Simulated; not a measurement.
**Charge state +1 of Cd_S in CdS (F-43m)**

How does the lattice of CdS (F-43m) respond to Cd_S at charge +1, and which states lie at the filling edge? The model is a cell of 54 host atoms with 1 S taken out and 1 Cd put in.

Program: an electronic-structure code. Level of theory: plane-wave PAW DFT, r2SCAN and PBEsol; relaxation and single points of a defect supercell at fixed charge in a uniform background. Results are calculated unless marked as measured.

### Step 1. Set-up

The cell holds 54 atoms: 28 Cd and 26 S. Cell: a = 12.471 Å, b = 12.471 Å, c = 12.471 Å, α = 60.0°, β = 60.0°, γ = 60.0°. It derives from CdS (space group F-43m). Nearest the centre at fractional (0.250, 0.583, 0.583): Cd10 at 0.00 Å, Cd35 at 2.55 Å, Cd17 at 2.55 Å, Cd29 at 2.55 Å, Cd33 at 2.55 Å, S12 at 4.16 Å, S16 at 4.16 Å, S26 at 4.16 Å. The cell carries charge +1.

The host's dielectric constants go in as inputs: 6.49 for the electrons alone, 10.34 with the ions, computed on the host (DFPT, PBEsol, on the r2SCAN cell), and a cell off the functional's own equilibrium shifts the ionic part.

The cell's shortest repeat is 12.5 Å.

The run is spin-polarised, with the moment locked to 1 μB.

### Step 2. Geometry, r2SCAN

Random displacements of about 0.05 Å break the site symmetry at the start, so that the relaxation can reach a distorted minimum if there is one. Forces are taken at one point at (¼, ¼, ¼). The cell holds 1 electron fewer than the neutral one, with a uniform background that keeps it neutral on the whole. The electron count is odd, so at least one spin is unpaired; this run locks the moment at 1 μB.

File qp1_M1.relax/input.yaml:

```yaml
crystal:
  lattice:
    - [0.0, 8.81802968, 8.81802968]
    - [8.81802968, 0.0, 8.81802968]
    - [8.81802968, 8.81802968, 0.0]
  atoms:
    - { symbol: Cd, position: [0.0, 0.0, 0.0] }
    - { symbol: S, position: [0.25, 0.25, 0.25] }
    - { symbol: Cd, position: [0.0, 0.0, 0.33333333] }
    - { symbol: S, position: [0.25, 0.25, 0.58333333] }
    - { symbol: Cd, position: [0.0, 0.0, 0.66666667] }
    - { symbol: S, position: [0.25, 0.25, 0.91666667] }
    - { symbol: Cd, position: [0.0, 0.33333333, 0.0] }
    - { symbol: S, position: [0.25, 0.58333333, 0.25] }
    - { symbol: Cd, position: [0.0, 0.33333333, 0.33333333] }
    - { symbol: Cd, position: [0.25, 0.58333333, 0.58333333] }
    - { symbol: Cd, position: [0.0, 0.33333333, 0.66666667] }
    - { symbol: S, position: [0.25, 0.58333333, 0.91666667] }
    - { symbol: Cd, position: [0.0, 0.66666667, 0.0] }
    - { symbol: S, position: [0.25, 0.91666667, 0.25] }
    - { symbol: Cd, position: [0.0, 0.66666667, 0.33333333] }
    - { symbol: S, position: [0.25, 0.91666667, 0.58333333] }
    - { symbol: Cd, position: [0.0, 0.66666667, 0.66666667] }
    - { symbol: S, position: [0.25, 0.91666667, 0.91666667] }
    - { symbol: Cd, position: [0.33333333, 0.0, 0.0] }
    - { symbol: S, position: [0.58333333, 0.25, 0.25] }
    - { symbol: Cd, position: [0.33333333, 0.0, 0.33333333] }
    - { symbol: S, position: [0.58333333, 0.25, 0.58333333] }
    - { symbol: Cd, position: [0.33333333, 0.0, 0.66666667] }
    - { symbol: S, position: [0.58333333, 0.25, 0.91666667] }
    - { symbol: Cd, position: [0.33333333, 0.33333333, 0.0] }
    - { symbol: S, position: [0.58333333, 0.58333333, 0.25] }
    - { symbol: Cd, position: [0.33333333, 0.33333333, 0.33333333] }
    - { symbol: S, position: [0.58333333, 0.58333333, 0.58333333] }
    - { symbol: Cd, position: [0.33333333, 0.33333333, 0.66666667] }
    - { symbol: S, position: [0.58333333, 0.58333333, 0.91666667] }
    - { symbol: Cd, position: [0.33333333, 0.66666667, 0.0] }
    - { symbol: S, position: [0.58333333, 0.91666667, 0.25] }
    - { symbol: Cd, position: [0.33333333, 0.66666667, 0.33333333] }
    - { symbol: S, position: [0.58333333, 0.91666667, 0.58333333] }
    - { symbol: Cd, position: [0.33333333, 0.66666667, 0.66666667] }
    - { symbol: S, position: [0.58333333, 0.91666667, 0.91666667] }
    - { symbol: Cd, position: [0.66666667, 0.0, 0.0] }
    - { symbol: S, position: [0.91666667, 0.25, 0.25] }
    - { symbol: Cd, position: [0.66666667, 0.0, 0.33333333] }
    - { symbol: S, position: [0.91666667, 0.25, 0.58333333] }
    - { symbol: Cd, position: [0.66666667, 0.0, 0.66666667] }
    - { symbol: S, position: [0.91666667, 0.25, 0.91666667] }
    - { symbol: Cd, position: [0.66666667, 0.33333333, 0.0] }
    - { symbol: S, position: [0.91666667, 0.58333333, 0.25] }
    - { symbol: Cd, position: [0.66666667, 0.33333333, 0.33333333] }
    - { symbol: S, position: [0.91666667, 0.58333333, 0.58333333] }
    - { symbol: Cd, position: [0.66666667, 0.33333333, 0.66666667] }
    - { symbol: S, position: [0.91666667, 0.58333333, 0.91666667] }
    - { symbol: Cd, position: [0.66666667, 0.66666667, 0.0] }
    - { symbol: S, position: [0.91666667, 0.91666667, 0.25] }
    - { symbol: Cd, position: [0.66666667, 0.66666667, 0.33333333] }
    - { symbol: S, position: [0.91666667, 0.91666667, 0.58333333] }
    - { symbol: Cd, position: [0.66666667, 0.66666667, 0.66666667] }
    - { symbol: S, position: [0.91666667, 0.91666667, 0.91666667] }
  host:
    repeats: [3, 3, 3]
    atoms:
      - { symbol: Cd, position: [0.0, 0.0, 0.0] }
      - { symbol: S, position: [0.75, 0.75, 0.75] }
total_charge: 1
basis:
  ecutwfc: 500
  xc_grid: 2
hamiltonian:
  xc: r2scan
  pseudopotentials: { kind: paw, paw: { folder: soft_1 } }
kpoints:
  mp_grid: { grid: [1, 1, 1], shift: [0.25, 0.25, 0.25] }
magnetization:
  spin_polarized: true
  initial_magnetization: 1
  spin_locking: { lock_magnetization: hard }
scf:
  occupations: { method: fixed }
  max_iter: 60
output:
  forces: true
  charged_corrections:
    epsilon: 6.49
    static_epsilon: 10.34
    defect_position: [0.25, 0.583333, 0.583333]
relax:
  f_tol: 0.02
  max_steps: 80
  random_displacement: { amplitude: 0.05, seed: 1306 }
checkpoint:
  write: "../qp1_M1.relax.run"
  compress: false
  write_wavefunctions: true
  write_every: 100000
```

The run is started by

```console
$ dft run input.yaml --threads 32 --pin off --max-ram 56524MiB --backend cuda --events-out ev --progress --plain --runs-dir out --max-vram 78GiB
```

Output:

```text
Warning: This run holds its total moment fixed (magnetization.spin_locking.lock_magnetization: hard) and mixes its density by anderson or broyden (scf.mixing.algorithm, typed or taken by auto). Slabs  [...]
Engine: dft, aarch64-unknown-linux-gnu
[...]
Pseudopotential: Cd, paw, valence charge 20, recommended cutoff 500 eV (meta_gga), soft_1/Cd.paw
Pseudopotential: S, paw, valence charge 6, recommended cutoff 500 eV (meta_gga), soft_1/S.paw
Functional definition: r2SCAN
[...]
Crystal: 54 atoms, lattice volume = 1371.338 Å³
Basis set: ecut = 500 eV, 34717 PW (Γ), exchange–correlation on 192×192×192 points (8 copies of the dense FFT grid, shifted against one another)
Bands: 430, of which v1, the nominal top of the filled ones, is band 358 counted from 1 (357 counted from 0)
[...]
k-points: 1
[...]
SCF 1 converged in 11 iterations: F = -255106.469889 eV  dr2 = 3.62e-6
[...]
relax step   1: F+E_penalty+E_count = -255106.46988946 eV  Δ(F+E_penalty+E_count) = +0.000e0 eV  max|allowed force component| = 1.633e0 eV/Å  Δτ_max = 0.0000 Å  (11 SCF iters, dr2 threshold 1.00e-5 eV [...]
[...]
SCF 2 converged in 8 iterations: F = -255107.757409 eV  dr2 = 3.19e-5
[...]
SCF 5 converged in 10 iterations: F = -255108.024696 eV  dr2 = 3.18e-8
relax step   5: F+E_penalty+E_count = -255108.02469633 eV  Δ(F+E_penalty+E_count) = -2.722e-3 eV  max|allowed force component| = 1.596e-2 eV/Å  Δτ_max = 0.0271 Å  (10 SCF iters, accepted)
[...]
SCF 6 converged in 2 iterations: F = -255108.024696 eV  dr2 = 1.95e-8
[...]
SCF converged after 2 iterations
[...]
--- Relaxed structure (5 steps of the walk, 5 accepted, 0 SCFs on fresh bases) ---
[...]
```

Wall time 9.5 s (1 × NVIDIA GB200 with 32 threads of Arm Neoverse V2, shared host); peak memory 3.3 GiB.

The steps of the relaxation:

| step | energy less that of the first step (eV) | largest force component (eV/Å) |
| --- | --- | --- |
| 1 | 0.0000 | 1.6328 |
| 2 | -1.2875 | 0.5047 |
| 3 | -1.5372 | 0.1039 |
| 4 | -1.5521 | 0.0317 |
| 5 | -1.5548 | 0.0160 |

The atoms that moved most (Å, from the sites as typed, ahead of the random displacement, the mean shift of all atoms taken out):

| atom | dx | dy | dz | length |
| --- | --- | --- | --- | --- |
| Cd33 | -0.250 | -0.252 | 0.158 | 0.389 |
| Cd29 | -0.233 | 0.126 | -0.251 | 0.365 |
| Cd17 | 0.119 | -0.232 | -0.244 | 0.357 |
| Cd35 | 0.140 | 0.140 | 0.171 | 0.261 |
| S46 | -0.073 | -0.052 | -0.055 | 0.105 |
| S4 | -0.052 | -0.071 | -0.055 | 0.104 |
| S8 | -0.045 | -0.047 | -0.063 | 0.091 |
| Cd11 | -0.024 | -0.023 | -0.079 | 0.086 |

The largest force component ends at 0.0160 eV/Å, within the tolerance of 0.02 eV/Å. The energy fell by 1.55 eV, counted from the randomly displaced start.

Neighbours of Cd10 at the end:

| atom | distance (Å) |
| --- | --- |
| Cd35 | 2.758 |
| Cd17 | 2.915 |
| Cd29 | 2.916 |
| Cd33 | 2.941 |
| S22 | 4.128 |
| S26 | 4.134 |
| S52 | 4.138 |
| S14 | 4.140 |
| S6 | 4.144 |
| S48 | 4.146 |
| S12 | 4.177 |
| S28 | 4.197 |

### Step 3. Levels and charges at this geometry

Defect states can disperse in a cell of this size, so the energy is taken again at a 2×2×2 shifted mesh, on the relaxed structure. This run also reports how far each state near the gap is spread, and the spin density at the nuclei.

The sampling is now a 2×2×2 shifted mesh.

File qp1_M1.point/input.yaml:

```yaml
crystal:
  checkpoint: "../qp1_M1.relax.run"
  host: checkpoint
total_charge: 1
basis:
  ecutwfc: 500
  xc_grid: 2
hamiltonian:
  xc: r2scan
  pseudopotentials: { kind: paw, paw: { folder: soft_1 } }
kpoints:
  mp_grid: { grid: [2, 2, 2], shift: [0.5, 0.5, 0.5] }
magnetization:
  spin_polarized: true
  initial_magnetization: 1
  spin_locking: { lock_magnetization: hard }
scf:
  occupations: { method: fermi_dirac, width: 0.01 }
  max_iter: 60
output:
  forces: true
  eigenvalues: true
  charged_corrections:
    epsilon: 6.49
    static_epsilon: 10.34
    defect_position: [0.25, 0.583333, 0.583333]
  eigenstates: { localisation: true }
  populations: true
  efg: {}
  band_densities: [{ bands: [v1, v1] }, { bands: [c1, c1] }]
  write_density: true
  write_potential: true
  volumetric_format: npy
checkpoint:
  read: "../qp1_M1.relax.run"
  write: "../qp1_M1.point.run"
  compress: false
  write_wavefunctions: false
  write_every: 100000
```

Output:

```text
[...]
crystal.checkpoint: the structure is that of <dir>, a `relax` run, at its step 5: its result, under r2scan at a charge of 1 e; 54 atoms read, 0 with a starting moment; crystal.structure_sha256 for thi [...]
Cd: output.efg is read without spin–orbit coupling, which moves field gradients at and beside such atoms by some per cent and up to a factor of two; PAW files take it under magnetization.noncollinear  [...]
[...]
Crystal: 54 atoms, lattice volume = 1371.338 Å³
Basis set: ecut = 500 eV, 34717 PW (Γ), exchange–correlation on 192×192×192 points (8 copies of the dense FFT grid, shifted against one another)
[...]
k-points: 4 of 8 (time reversal used)
[...]
SCF iter   1: F=—  HF=-255109.311938 eV  |F-HF|=—  |Δ(HF+E_count)|=         —  Δρ=7.81e-4 (↑7.81e-4 ↓7.41e-4)  dr2=5.88e-2  dr2_τ=3.88e-4  dr2_m=4.20e-4  M=1.000 μB ∫|m|=1.069 μB  β_m=1.20  ethr=8.97e [...]
[...]
SCF 1 converged in 13 iterations: F = -255109.312297 eV  dr2 = 1.39e-8
[...]
SCF converged after 13 iterations
[...]
--- Löwdin populations: 54 sites ---
[...]
spilling = 0.007476 (of n_electrons = 715.000000)
--- Band densities, each state counted as filled ---
[...]
```

The job ended after 12 s (1 × NVIDIA GB200 with 32 threads; peak memory 3.9 GiB).

Under r2SCAN at a 2×2×2 shifted mesh the largest force component on this structure is 0.07 eV/Å.

From eigenstates.tsv, first k-point; energies on the run's zero. The participation number counts the atoms that a state is spread over, of 54; bands count from 0.

| spin | band | energy (eV) | occupation | participation | largest share on | share |
| --- | --- | --- | --- | --- | --- | --- |
| down | 351 | 5.887 | 1.00 | 34.9 | S48 | 0.04 |
| down | 352 | 6.038 | 1.00 | 35.9 | Cd10 | 0.09 |
| down | 353 | 6.047 | 1.00 | 35.1 | S28 | 0.05 |
| down | 354 | 6.048 | 1.00 | 35.0 | S42 | 0.05 |
| down | 355 | 6.374 | 1.00 | 31.3 | S24 | 0.05 |
| down | 356 | 6.375 | 1.00 | 31.2 | S24 | 0.05 |
| down | 357 | 8.474 | 0.00 | 44.5 | Cd10 | 0.06 |
| down | 358 | 8.973 | 0.00 | 12.1 | Cd10 | 0.19 |
| down | 359 | 9.063 | 0.00 | 8.0 | Cd10 | 0.26 |
| down | 360 | 9.076 | 0.00 | 7.6 | Cd10 | 0.26 |
| down | 361 | 9.790 | 0.00 | 48.9 | Cd31 | 0.03 |
| up | 352 | 5.998 | 1.00 | 41.3 | Cd10 | 0.05 |
| up | 353 | 6.035 | 1.00 | 35.5 | S36 | 0.04 |
| up | 354 | 6.036 | 1.00 | 35.3 | S42 | 0.05 |
| up | 355 | 6.364 | 1.00 | 31.4 | S24 | 0.05 |
| up | 356 | 6.365 | 1.00 | 31.3 | S54 | 0.05 |
| up | 357 | 8.173 | 1.00 | 10.1 | Cd10 | 0.22 |
| up | 358 | 8.663 | 0.00 | 43.9 | Cd10 | 0.07 |
| up | 359 | 8.932 | 0.00 | 7.4 | Cd10 | 0.27 |
| up | 360 | 8.939 | 0.00 | 7.3 | Cd10 | 0.27 |
| up | 361 | 9.753 | 0.00 | 50.4 | Cd23 | 0.03 |
| up | 362 | 9.969 | 0.00 | 46.1 | Cd41 | 0.04 |

Under r2SCAN at the first k-point of a 2×2×2 shifted mesh, the highest filled state is spin up, spread over 10 of 54 atoms, and the lowest empty one, 0.30 eV above it, is spin down, spread over 44 of 54 atoms.

The largest moments in the atoms' spheres: Cd10 0.07, Cd35 0.06, S28 0.03, S16 0.03, S12 0.03, S46 0.02 μB.

Isotropic hyperfine couplings from the contact spin densities (Fermi contact term with core polarisation, no dipolar part), the largest:

| atom | isotope | distance from the centre (Å) | contact spin density (e/Å³) | A (MHz) |
| --- | --- | --- | --- | --- |
| Cd35 | 111Cd | 2.81 | 13.9 | -1966.6 |
| Cd17 | 111Cd | 2.89 | 2.59 | -365.4 |
| Cd29 | 111Cd | 2.90 | 2.38 | -336.2 |
| Cd53 | 111Cd | 6.40 | 1.17 | -165.7 |
| Cd10 | 111Cd | 0.06 | -1.16 | 164.1 |
| Cd23 | 111Cd | 6.40 | 1.15 | -162.2 |
| Cd33 | 111Cd | 2.92 | 1.14 | -161.4 |
| Cd31 | 111Cd | 6.41 | 1.01 | -142.9 |
| Cd49 | 111Cd | 6.40 | 0.372 | -52.5 |
| Cd19 | 111Cd | 6.40 | 0.361 | -50.9 |

### Step 4. Single point on the relaxed structure, PBEsol

PBEsol on the same structure is run to see how far the result rests on the functional, though not on the errors that semilocal functionals share.

File qp1_M1.pbesol/input.yaml:

```yaml
crystal:
  checkpoint: "../qp1_M1.relax.run"
  host: checkpoint
total_charge: 1
basis:
  ecutwfc: 420
  xc_grid: 2
hamiltonian:
  xc: pbesol
  pseudopotentials: { kind: paw, paw: { folder: soft_1 }, xc_functional: pbe }
kpoints:
  mp_grid: { grid: [2, 2, 2], shift: [0.5, 0.5, 0.5] }
magnetization:
  spin_polarized: true
  initial_magnetization: 1
  spin_locking: { lock_magnetization: hard }
scf:
  occupations: { method: fermi_dirac, width: 0.01 }
  max_iter: 60
output:
  forces: true
  eigenvalues: true
  charged_corrections:
    epsilon: 6.49
    static_epsilon: 10.34
    defect_position: [0.25, 0.583333, 0.583333]
checkpoint:
  write: "../qp1_M1.pbesol.run"
  compress: false
  write_wavefunctions: false
  write_every: 100000
```

Output:

```text
[...]
Crystal: 54 atoms, lattice volume = 1371.338 Å³
Basis set: ecut = 420 eV, 26813 PW (Γ), exchange–correlation on 180×180×180 points (8 copies of the dense FFT grid, shifted against one another)
Bands: 430, of which v1, the nominal top of the filled ones, is band 358 counted from 1 (357 counted from 0)
[...]
spin=Collinear: Resta preconditioning applied to the charge; magnetization (m = ρ↑ − ρ↓) channel mixes plain (no charge-response kernel on spin).
SCF iter   2: F=—  HF=-252201.876727 eV  |F-HF|=—  |Δ(HF+E_count)|=    1.75e0  Δρ=9.28e-3 (↑8.86e-3 ↓9.28e-3)  dr2=4.44e0  dr2_m=1.07e-2  M=1.000 μB ∫|m|=1.005 μB  β_m=0.55  ethr=1.41e-3  ⟨swp⟩=2.5  H [...]
[...]
SCF iter   5: F=—  HF=-252201.108545 eV  |F-HF|=—  |Δ(HF+E_count)|=   1.74e-2  Δρ=2.22e-4 (↑2.22e-4 ↓2.14e-4)  dr2=3.38e-3  dr2_m=1.28e-5  M=1.000 μB ∫|m|=1.024 μB  β_m=0.90  ethr=3.75e-6  ⟨swp⟩=2.0   [...]
SCF iter   6: F=—  HF=-252201.107509 eV  |F-HF|=—  |Δ(HF+E_count)|=   1.04e-3  Δρ=9.34e-5 (↑9.34e-5 ↓8.04e-5)  dr2=6.73e-4  dr2_m=6.35e-6  M=1.000 μB ∫|m|=1.024 μB  β_m=0.86  ethr=4.73e-7  ⟨swp⟩=2.0   [...]
[...]
SCF 1 converged in 10 iterations: F = -252201.118146 eV  dr2 = 6.97e-8
[...]
SCF converged after 10 iterations
[...]
```

Run time: 4.7 s. Hardware: 1 × NVIDIA GB200 with 32 threads; peak memory 1.5 GiB; 24 s of CPU time.

Under PBEsol at a 2×2×2 shifted mesh the largest force component on this structure is 0.22 eV/Å, so it isn't at rest in these settings.

The largest moments in the atoms' spheres: Cd10 0.06, Cd35 0.03, Cd17 0.02, Cd29 0.02, S28 0.02, S16 0.02 μB.

From the caveats of place-levels on the r2SCAN run of this state at a 2×2×2 shifted mesh, each cut to its opening words:

- charge +1 (1 μB): it parts from the run at its places by a charge that spreads by about 1.8 Å along one vector (1.8 Å or more is wide), by the spins about the atoms, where the [...]
- charge +1 (1 μB): its alignment with the host at atomic sites is doubtful: the mean over the far sites moves by -0.0553 eV from their farther parts to their nearer, more than [...]
- charge +1 (1 μB): flagged: stability check not made

### Step 5. Outcome

| Item | Value |
| --- | --- |
| charge | +1 |
| total moment | 1.00 μB, locked in the input |
| energy gained in the first finished relaxation of this state as set up | 1.55 eV, from the randomly displaced start |
| largest displacement from the ideal sites (r2SCAN) | 0.39 Å |
| neighbours of Cd10 (r2SCAN) | Cd 2.76, Cd 2.91, Cd 2.92, Cd 2.94, S 4.13, S 4.13, S 4.14, S 4.14, S 4.14, S 4.15, S 4.18 Å |
| move of Cd10 off its site | 0.05 Å |
| highest filled state at the first k-point | spin up, spread over 10 of 54 atoms |
| lowest empty state at the first k-point | 0.30 eV above it, spin down, spread over 44 of 54 atoms |

**Reading.** At charge +1 the cell relaxes by 1.55 eV from its start (a figure that depends in part on that start) in its first finished relaxation; after the last one (r2SCAN) atoms stand up to 0.39 Å from the ideal sites; at the first k-point the highest filled state is spread over 10 of 54 atoms and the lowest empty one lies 0.30 eV above it. place-levels (r2SCAN) holds charge +1 at 1 μB, and puts (+2/+1) at 1.49 eV and (+1/0) at 1.60 eV (with band filling) above the valence top, with a gap of 1.54 eV. The energy fell by 1.555 eV from the randomly displaced start; against the sites as typed, Cd33 ends farthest off, by 0.39 Å, once the mean shift is taken out. Against a neutral run at the same places, place-levels reads the difference in charge as wide (1.85 Å where it is widest against the cell, wide from 1.76 Å); the carrier so read can be that of either run. What this leaves open: r2SCAN makes the gap too small and tends to spread out bound carriers; spin–orbit coupling, which can matter with heavy atoms, is left out.

[Logs are printed without paths, hosts, clocks, repeated set-up lines and the standing remarks that a program may print on its own settings, such as how far it seeks lower states.]

[Hosts, paths, dates, database ids (printed as entryN), source tags and the programs' standing remarks are cut or masked in the printed files.]

[A defect's name tells the site on which it was built; relaxed atoms can leave that site.]

[For some hosts the program warned that the k-mesh of the response run may be too coarse for force constants and the static dielectric constant; such warnings are not shown here.]
